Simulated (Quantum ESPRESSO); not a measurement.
# BaF2 (Frankdicksonite): zone-centre phonons, part 3 of 5

Aim: the zone-centre modes of BaF2 (Frankdicksonite).

Quantum ESPRESSO 7.5; DFT PBE, scalar-relativistic, plane waves, GBRV ultrasoft pseudopotentials.

So far. Step 5 (Linear response at Γ): The acoustic modes at Γ come out as far as 0.3 cm⁻¹ from zero, where they should vanish, a small numerical error; the Born charges miss their sum rule by 0.0032 e, which is good. Step 6 (Zone-centre analysis): The rule moves no optical mode by more than 0.1 cm⁻¹.

**7. A frozen mode**

The atoms are moved along one mode, by 0.015 Å at most in any Cartesian component, and the restoring forces give its frequency without the response code: a check of the response kernel of this functional.

Input file frozen.in:

```
&CONTROL
  calculation = 'scf'
  prefix      = 'x'
  outdir      = './tmp'
  pseudo_dir  = './pseudo'
  tprnfor     = .true.
/
&SYSTEM
  ibrav       = 2
  celldm(1)   = 11.8516264
  nat         = 3
  ntyp        = 2
  ecutwfc     = 55.0
  ecutrho     = 440.0
  occupations = 'fixed'
  nbnd        = 14
/
&ELECTRONS
  conv_thr         = 1.0d-11
  mixing_beta      = 0.7
  electron_maxstep = 100
/
ATOMIC_SPECIES
 Ba    137.3270  Ba.upf
 F      18.9984  F.upf
ATOMIC_POSITIONS crystal
 Ba     0.000000000   0.000000000   0.000000000
 F      0.748267162   0.751732838   0.753050622
 F      0.251732838   0.248267162   0.246949378
K_POINTS automatic
 8 8 8 0 0 0
```

On the command line:

```bash
OMP_NUM_THREADS=1 mpirun -n 4 pw.x -nk 4 -in frozen.in > frozen.out
```

What it wrote:

```text
[banner, memory and clock lines left out]
Program PWSCF v.7.5

     G-vector sticks info

     bravais-lattice index     =            2
     lattice parameter (alat)  =      11.8516  a.u.
     unit-cell volume          =     416.1730 (a.u.)^3
     number of atoms/cell      =            3
     number of atomic types    =            2
     number of electrons       =        24.00
     number of Kohn-Sham states=           14
     kinetic-energy cutoff     =      55.0000  Ry
     charge density cutoff     =     440.0000  Ry
     scf convergence threshold =      1.0E-11
     mixing beta               =       0.7000
     number of iterations used =            8  plain     mixing
     Exchange-correlation=  SLA  PW   PBX  PBC
                           (   1   4   3   4   0   0   0)

     celldm(1)=  11.851626  celldm(2)=   0.000000  celldm(3)=   0.000000
     celldm(4)=   0.000000  celldm(5)=   0.000000  celldm(6)=   0.000000

     crystal axes: (cart. coord. in units of alat)
               a(1) = (  -0.500000   0.000000   0.500000 )
               a(2) = (   0.000000   0.500000   0.500000 )
               a(3) = (  -0.500000   0.500000   0.000000 )

     reciprocal axes: (cart. coord. in units 2 pi/alat)
               b(1) = ( -1.000000 -1.000000  1.000000 )
               b(2) = (  1.000000  1.000000  1.000000 )
               b(3) = ( -1.000000  1.000000 -1.000000 )

     PseudoPot. # 1 for Ba read from file:
     ./pseudo/Ba.upf
     Pseudo is Ultrasoft + core correction, Zval = 10.0
     Using radial grid of  907 points,  7 beta functions with:
                l(1) =   0
                l(2) =   0
                l(3) =   1
                l(4) =   1
                l(5) =   2
                l(6) =   2
                l(7) =   3
     Q(r) pseudized with  6 coefficients,  rinner =    1.700   1.700   1.700
                                                       1.700   1.700   1.700
                                                       1.700

     PseudoPot. # 2 for F  read from file:
     ./pseudo/F.upf
     Pseudo is Ultrasoft, Zval =  7.0
     Using radial grid of  799 points,  4 beta functions with:
                l(1) =   0
                l(2) =   0
                l(3) =   1
                l(4) =   1
     Q(r) pseudized with  8 coefficients,  rinner =    0.950   0.950   0.950

     atomic species   valence    mass     pseudopotential
     Ba               10.00   137.32700     Ba( 1.00)
     F                 7.00    18.99840     F ( 1.00)

      2 Sym. Ops., with inversion, found

   Cartesian axes

     site n.     atom                  positions (alat units)
         1        Ba     tau(   1) = (   0.0000000   0.0000000   0.0000000  )
         2        F      tau(   2) = (  -0.7506589   0.7523917   0.7500000  )
         3        F      tau(   3) = (  -0.2493411   0.2476083   0.2500000  )

     number of k points=   260

     Number of k-points >= 100: set verbosity='high' to print them.

     Dense  grid:    64767 G-vectors     FFT dimensions: (  60,  60,  60)

     Smooth grid:    22995 G-vectors     FFT dimensions: (  40,  40,  40)

     Initial potential from superposition of free atoms

     starting charge      23.9850, renormalised to      24.0000

     negative rho (up, down):  9.469E-02 0.000E+00
     Starting wfcs are   21 randomized atomic wfcs

     per-process dynamical memory:    87.9 Mb

     Self-consistent Calculation

     iteration #  1     ecut=    55.00 Ry     beta= 0.70
     Davidson diagonalization with overlap
     ethr =  1.00E-02,  avg # of iterations =  2.0

     negative rho (up, down):  9.114E-02 0.000E+00

     total energy              =    -167.84229614 Ry
     estimated scf accuracy    <       0.45193127 Ry

     iteration #  2     ecut=    55.00 Ry     beta= 0.70
     Davidson diagonalization with overlap
     ethr =  1.88E-03,  avg # of iterations =  3.2

     negative rho (up, down):  8.974E-02 0.000E+00

     total energy              =    -167.91335780 Ry
     estimated scf accuracy    <       0.67256942 Ry

     iteration #  3     ecut=    55.00 Ry     beta= 0.70
     Davidson diagonalization with overlap
     ethr =  1.88E-03,  avg # of iterations =  2.0

     negative rho (up, down):  8.760E-02 0.000E+00

     total energy              =    -168.05048842 Ry
     estimated scf accuracy    <       0.00329338 Ry

     iteration #  4     ecut=    55.00 Ry     beta= 0.70
     Davidson diagonalization with overlap
     ethr =  1.37E-05,  avg # of iterations =  4.3

     negative rho (up, down):  8.779E-02 0.000E+00

     total energy              =    -168.05289738 Ry
     estimated scf accuracy    <       0.00353832 Ry

     iteration #  5     ecut=    55.00 Ry     beta= 0.70
     Davidson diagonalization with overlap
     ethr =  1.37E-05,  avg # of iterations =  1.0

     negative rho (up, down):  8.793E-02 0.000E+00

     total energy              =    -168.05259538 Ry
     estimated scf accuracy    <       0.00165646 Ry

     iteration #  6     ecut=    55.00 Ry     beta= 0.70
     Davidson diagonalization with overlap
     ethr =  6.90E-06,  avg # of iterations =  1.5

     negative rho (up, down):  8.819E-02 0.000E+00

     total energy              =    -168.05246614 Ry
     estimated scf accuracy    <       0.00049909 Ry

     iteration #  7     ecut=    55.00 Ry     beta= 0.70
     Davidson diagonalization with overlap
     ethr =  2.08E-06,  avg # of iterations =  3.5

     negative rho (up, down):  8.832E-02 0.000E+00

     total energy              =    -168.05253684 Ry
     estimated scf accuracy    <       0.00001301 Ry

     iteration #  8     ecut=    55.00 Ry     beta= 0.70
     Davidson diagonalization with overlap
     ethr =  5.42E-08,  avg # of iterations =  4.1

     negative rho (up, down):  8.828E-02 0.000E+00

     total energy              =    -168.05254220 Ry
     estimated scf accuracy    <       0.00002816 Ry

     iteration #  9     ecut=    55.00 Ry     beta= 0.70
     Davidson diagonalization with overlap
     ethr =  5.42E-08,  avg # of iterations =  2.0

     negative rho (up, down):  8.827E-02 0.000E+00

     total energy              =    -168.05254470 Ry
     estimated scf accuracy    <       0.00000181 Ry

     iteration # 10     ecut=    55.00 Ry     beta= 0.70
     Davidson diagonalization with overlap
     ethr =  7.56E-09,  avg # of iterations =  2.6

     negative rho (up, down):  8.827E-02 0.000E+00

     total energy              =    -168.05254512 Ry
     estimated scf accuracy    <       0.00000001 Ry

     iteration # 11     ecut=    55.00 Ry     beta= 0.70
     Davidson diagonalization with overlap
     ethr =  4.21E-11,  avg # of iterations =  4.8

     negative rho (up, down):  8.827E-02 0.000E+00

     total energy              =    -168.05254513 Ry
     estimated scf accuracy    <       0.00000005 Ry

     iteration # 12     ecut=    55.00 Ry     beta= 0.70
     Davidson diagonalization with overlap
     ethr =  4.21E-11,  avg # of iterations =  3.2

     negative rho (up, down):  8.827E-02 0.000E+00

     total energy              =    -168.05254514 Ry
     estimated scf accuracy    <          2.4E-09 Ry

     iteration # 13     ecut=    55.00 Ry     beta= 0.70
     Davidson diagonalization with overlap
     ethr =  9.86E-12,  avg # of iterations =  1.0

     negative rho (up, down):  8.827E-02 0.000E+00

     total energy              =    -168.05254514 Ry
     estimated scf accuracy    <          1.2E-09 Ry

     iteration # 14     ecut=    55.00 Ry     beta= 0.70
     Davidson diagonalization with overlap
     ethr =  5.05E-12,  avg # of iterations =  2.0

     negative rho (up, down):  8.827E-02 0.000E+00

     End of self-consistent calculation

     Number of k-points >= 100: set verbosity='high' to print the bands.

     highest occupied, lowest unoccupied level (ev):     2.8893    9.5409

!    total energy              =    -168.05254514 Ry
     estimated scf accuracy    <          5.7E-12 Ry

     The total energy is the sum of the following terms:
     one-electron contribution =     -61.02235199 Ry
     hartree contribution      =      44.15456337 Ry
     xc contribution           =     -46.63337333 Ry
     ewald contribution        =    -104.55138319 Ry

     convergence has been achieved in  14 iterations

     negative rho (up, down):  8.827E-02 0.000E+00

     Forces acting on atoms (cartesian axes, Ry/au):

     atom    1 type  1   force =     0.00000000    0.00000000    0.00000000
     atom    2 type  2   force =     0.00059908   -0.00217549   -0.00001902
     atom    3 type  2   force =    -0.00059908    0.00217549    0.00001902

     Total force =     0.003191     Total SCF correction =     0.000000

     XML data file, charge density, pseudopotentials, collected wavefunctions
```

The job ended after 55 s (4 MPI ranks of Arm Neoverse V2, shared host; 3.6 min of CPU time).

Numbers from this step:

* gap on the k-mesh: 6.652 eV
* frequency from the forces: 231 cm⁻¹
* frequency from linear response: 231 cm⁻¹

The forces give 231.0 cm⁻¹ against 231.0 cm⁻¹ from linear response after the sum rule.

**8. A frozen mode**

The atoms are moved along one mode, by 0.015 Å at most in any Cartesian component, and the restoring forces give its frequency without the response code: a check of the response kernel of this functional.

frozen.in, as its differences from that of step 7:

```diff
@@ -26,5 +26,5 @@
 ATOMIC_POSITIONS crystal
- Ba     0.000000000   0.000000000   0.000000000
- F      0.748267162   0.751732838   0.753050622
- F      0.251732838   0.248267162   0.246949378
+ Ba     0.001061106  -0.001061106   0.000262496
+ F      0.746165108   0.753834892   0.749051432
+ F      0.246165108   0.253834892   0.249051432
 K_POINTS automatic
```

What it wrote:

```text
[banner, memory and clock lines left out]
Program PWSCF v.7.5

     G-vector sticks info

     bravais-lattice index     =            2
     lattice parameter (alat)  =      11.8516  a.u.
     unit-cell volume          =     416.1730 (a.u.)^3
     number of atoms/cell      =            3
     number of atomic types    =            2
     number of electrons       =        24.00
     number of Kohn-Sham states=           14
     kinetic-energy cutoff     =      55.0000  Ry
     charge density cutoff     =     440.0000  Ry
     scf convergence threshold =      1.0E-11
     mixing beta               =       0.7000
     number of iterations used =            8  plain     mixing
     Exchange-correlation=  SLA  PW   PBX  PBC
                           (   1   4   3   4   0   0   0)

     celldm(1)=  11.851626  celldm(2)=   0.000000  celldm(3)=   0.000000
     celldm(4)=   0.000000  celldm(5)=   0.000000  celldm(6)=   0.000000

     crystal axes: (cart. coord. in units of alat)
               a(1) = (  -0.500000   0.000000   0.500000 )
               a(2) = (   0.000000   0.500000   0.500000 )
               a(3) = (  -0.500000   0.500000   0.000000 )

     reciprocal axes: (cart. coord. in units 2 pi/alat)
               b(1) = ( -1.000000 -1.000000  1.000000 )
               b(2) = (  1.000000  1.000000  1.000000 )
               b(3) = ( -1.000000  1.000000 -1.000000 )

     PseudoPot. # 1 for Ba read from file:
     ./pseudo/Ba.upf
     Pseudo is Ultrasoft + core correction, Zval = 10.0
     Using radial grid of  907 points,  7 beta functions with:
                l(1) =   0
                l(2) =   0
                l(3) =   1
                l(4) =   1
                l(5) =   2
                l(6) =   2
                l(7) =   3
     Q(r) pseudized with  6 coefficients,  rinner =    1.700   1.700   1.700
                                                       1.700   1.700   1.700
                                                       1.700

     PseudoPot. # 2 for F  read from file:
     ./pseudo/F.upf
     Pseudo is Ultrasoft, Zval =  7.0
     Using radial grid of  799 points,  4 beta functions with:
                l(1) =   0
                l(2) =   0
                l(3) =   1
                l(4) =   1
     Q(r) pseudized with  8 coefficients,  rinner =    0.950   0.950   0.950

     atomic species   valence    mass     pseudopotential
     Ba               10.00   137.32700     Ba( 1.00)
     F                 7.00    18.99840     F ( 1.00)

      2 Sym. Ops. (no inversion) found

   Cartesian axes

     site n.     atom                  positions (alat units)
         1        Ba     tau(   1) = (  -0.0006618  -0.0003993   0.0000000  )
         2        F      tau(   2) = (  -0.7476083   0.7514432   0.7500000  )
         3        F      tau(   3) = (  -0.2476083   0.2514432   0.2500000  )

     number of k points=   150

     Number of k-points >= 100: set verbosity='high' to print them.

     Dense  grid:    64767 G-vectors     FFT dimensions: (  60,  60,  60)

     Smooth grid:    22995 G-vectors     FFT dimensions: (  40,  40,  40)

     Initial potential from superposition of free atoms

     starting charge      23.9850, renormalised to      24.0000

     negative rho (up, down):  9.471E-02 0.000E+00
     Starting wfcs are   21 randomized atomic wfcs

     per-process dynamical memory:    70.6 Mb

     Self-consistent Calculation

     iteration #  1     ecut=    55.00 Ry     beta= 0.70
     Davidson diagonalization with overlap
     ethr =  1.00E-02,  avg # of iterations =  2.0

     negative rho (up, down):  9.115E-02 0.000E+00

     total energy              =    -167.84238275 Ry
     estimated scf accuracy    <       0.45180166 Ry

     iteration #  2     ecut=    55.00 Ry     beta= 0.70
     Davidson diagonalization with overlap
     ethr =  1.88E-03,  avg # of iterations =  3.2

     negative rho (up, down):  8.972E-02 0.000E+00

     total energy              =    -167.91330139 Ry
     estimated scf accuracy    <       0.67264159 Ry

     iteration #  3     ecut=    55.00 Ry     beta= 0.70
     Davidson diagonalization with overlap
     ethr =  1.88E-03,  avg # of iterations =  2.0

     negative rho (up, down):  8.756E-02 0.000E+00

     total energy              =    -168.05049115 Ry
     estimated scf accuracy    <       0.00329934 Ry

     iteration #  4     ecut=    55.00 Ry     beta= 0.70
     Davidson diagonalization with overlap
     ethr =  1.37E-05,  avg # of iterations =  4.3

     negative rho (up, down):  8.776E-02 0.000E+00

     total energy              =    -168.05290109 Ry
     estimated scf accuracy    <       0.00354562 Ry

     iteration #  5     ecut=    55.00 Ry     beta= 0.70
     Davidson diagonalization with overlap
     ethr =  1.37E-05,  avg # of iterations =  1.0

     negative rho (up, down):  8.789E-02 0.000E+00

     total energy              =    -168.05260841 Ry
     estimated scf accuracy    <       0.00163953 Ry

     iteration #  6     ecut=    55.00 Ry     beta= 0.70
     Davidson diagonalization with overlap
     ethr =  6.83E-06,  avg # of iterations =  1.5

     negative rho (up, down):  8.816E-02 0.000E+00

     total energy              =    -168.05247674 Ry
     estimated scf accuracy    <       0.00050166 Ry

     iteration #  7     ecut=    55.00 Ry     beta= 0.70
     Davidson diagonalization with overlap
     ethr =  2.09E-06,  avg # of iterations =  3.1

     negative rho (up, down):  8.829E-02 0.000E+00

     total energy              =    -168.05254716 Ry
     estimated scf accuracy    <       0.00001335 Ry

     iteration #  8     ecut=    55.00 Ry     beta= 0.70
     Davidson diagonalization with overlap
     ethr =  5.56E-08,  avg # of iterations =  4.0

     negative rho (up, down):  8.825E-02 0.000E+00

     total energy              =    -168.05255309 Ry
     estimated scf accuracy    <       0.00002627 Ry

     iteration #  9     ecut=    55.00 Ry     beta= 0.70
     Davidson diagonalization with overlap
     ethr =  5.56E-08,  avg # of iterations =  2.0

     negative rho (up, down):  8.824E-02 0.000E+00

     total energy              =    -168.05255522 Ry
     estimated scf accuracy    <       0.00000190 Ry

     iteration # 10     ecut=    55.00 Ry     beta= 0.70
     Davidson diagonalization with overlap
     ethr =  7.93E-09,  avg # of iterations =  2.5

     negative rho (up, down):  8.824E-02 0.000E+00

     total energy              =    -168.05255564 Ry
     estimated scf accuracy    <       0.00000002 Ry

     iteration # 11     ecut=    55.00 Ry     beta= 0.70
     Davidson diagonalization with overlap
     ethr =  6.35E-11,  avg # of iterations =  4.6

     negative rho (up, down):  8.824E-02 0.000E+00

     total energy              =    -168.05255564 Ry
     estimated scf accuracy    <       0.00000004 Ry

     iteration # 12     ecut=    55.00 Ry     beta= 0.70
     Davidson diagonalization with overlap
     ethr =  6.35E-11,  avg # of iterations =  3.0

     negative rho (up, down):  8.825E-02 0.000E+00

     total energy              =    -168.05255566 Ry
     estimated scf accuracy    <          1.9E-09 Ry

     iteration # 13     ecut=    55.00 Ry     beta= 0.70
     Davidson diagonalization with overlap
     ethr =  8.04E-12,  avg # of iterations =  1.3

     negative rho (up, down):  8.825E-02 0.000E+00

     total energy              =    -168.05255565 Ry
     estimated scf accuracy    <          1.7E-09 Ry

     iteration # 14     ecut=    55.00 Ry     beta= 0.70
     Davidson diagonalization with overlap
     ethr =  7.26E-12,  avg # of iterations =  2.0

     negative rho (up, down):  8.825E-02 0.000E+00

     End of self-consistent calculation

     Number of k-points >= 100: set verbosity='high' to print the bands.

     highest occupied, lowest unoccupied level (ev):     2.8869    9.5413

!    total energy              =    -168.05255566 Ry
     estimated scf accuracy    <          5.3E-13 Ry

     The total energy is the sum of the following terms:
     one-electron contribution =     -61.02104951 Ry
     hartree contribution      =      44.15372572 Ry
     xc contribution           =     -46.63344220 Ry
     ewald contribution        =    -104.55178966 Ry

     convergence has been achieved in  14 iterations

     negative rho (up, down):  8.825E-02 0.000E+00

     Forces acting on atoms (cartesian axes, Ry/au):

     atom    1 type  1   force =     0.00226196    0.00136602    0.00000000
     atom    2 type  2   force =    -0.00113098   -0.00068301    0.00004969
     atom    3 type  2   force =    -0.00113098   -0.00068301   -0.00004969

     Total force =     0.003237     Total SCF correction =     0.000000

     XML data file, charge density, pseudopotentials, collected wavefunctions
```

It took 34 s on 4 MPI ranks; 2.3 min of CPU time.

Read from the output:

- gap on the k-mesh: 6.654 eV
- frequency from the forces: 166.6 cm⁻¹
- frequency from linear response: 166.5 cm⁻¹

The forces give 166.6 cm⁻¹ against 166.5 cm⁻¹ from linear response after the sum rule.

**9. Modes along a direction of q (1 0 0)**

A longitudinal polar mode sets up a macroscopic field that stiffens it; the term hangs on the direction from which q goes to zero.

Input file dynmat.in:

```
&INPUT
  fildyn = 'g.dyn'
  asr    = 'simple'
  fileig = 'dynmat.eig'
  q(1)   = 1.0
  q(2)   = 0.0
  q(3)   = 0.0
/
```

On the command line:

```bash
dynmat.x -in dynmat.in > dynmat.out
```

What it wrote:

```text
[banner, memory and clock lines left out]
Program DYNMAT v.7.5

     Reading Dynamical Matrix from file g.dyn
     ...Force constants read
     ...epsilon and Z* read

     Polarizability (A^3 units)
     multiply by 0.693062 for Clausius-Mossotti correction
         6.520290    0.000000    0.000000
         0.000000    6.520290   -0.000000
         0.000000   -0.000000    6.520290

     IR activities are in (D/A)^2/amu units

# mode   [cm-1]    [THz]      IR
    1     -0.00   -0.0000    0.0000
    2     -0.00   -0.0000    0.0000
    3      0.00    0.0000    0.0000
    4    166.51    4.9919    5.1647
    5    166.51    4.9919    5.1647
    6    230.97    6.9243    0.0000
    7    230.97    6.9243    0.0000
    8    230.97    6.9243    0.0000
    9    323.16    9.6881    5.1647

[end of the log left out, with the tail of the file of modes that dynmat.x writes under the same name]
```

The job ended after 0.47 s (1 thread).

Numbers from this step:

```yaml
highest_mode_moved_by_the_lo_to_term: 323.2 cm⁻¹
```

Zone-centre frequencies as printed; negative means imaginary. Modes:

```tsv
mode	frequency (cm⁻¹)
1	0
2	0
3	0
4	166.5
5	166.5
6	231
7	231
8	231
9	323.2
```

The field moves one mode, from 166 to 323 cm⁻¹; the others stay.

(Part 3 of 5 ends here.)

[Host names and launcher messages were left out of these logs when they were recorded.]

[Logs are printed without paths, hosts, clocks, repeated set-up lines and the standing remarks that a program may print on its own settings, such as how far it seeks lower states.]

[Hosts, paths, dates, database ids (printed as entryN), source tags and the programs' standing remarks are cut or masked in the printed files.]
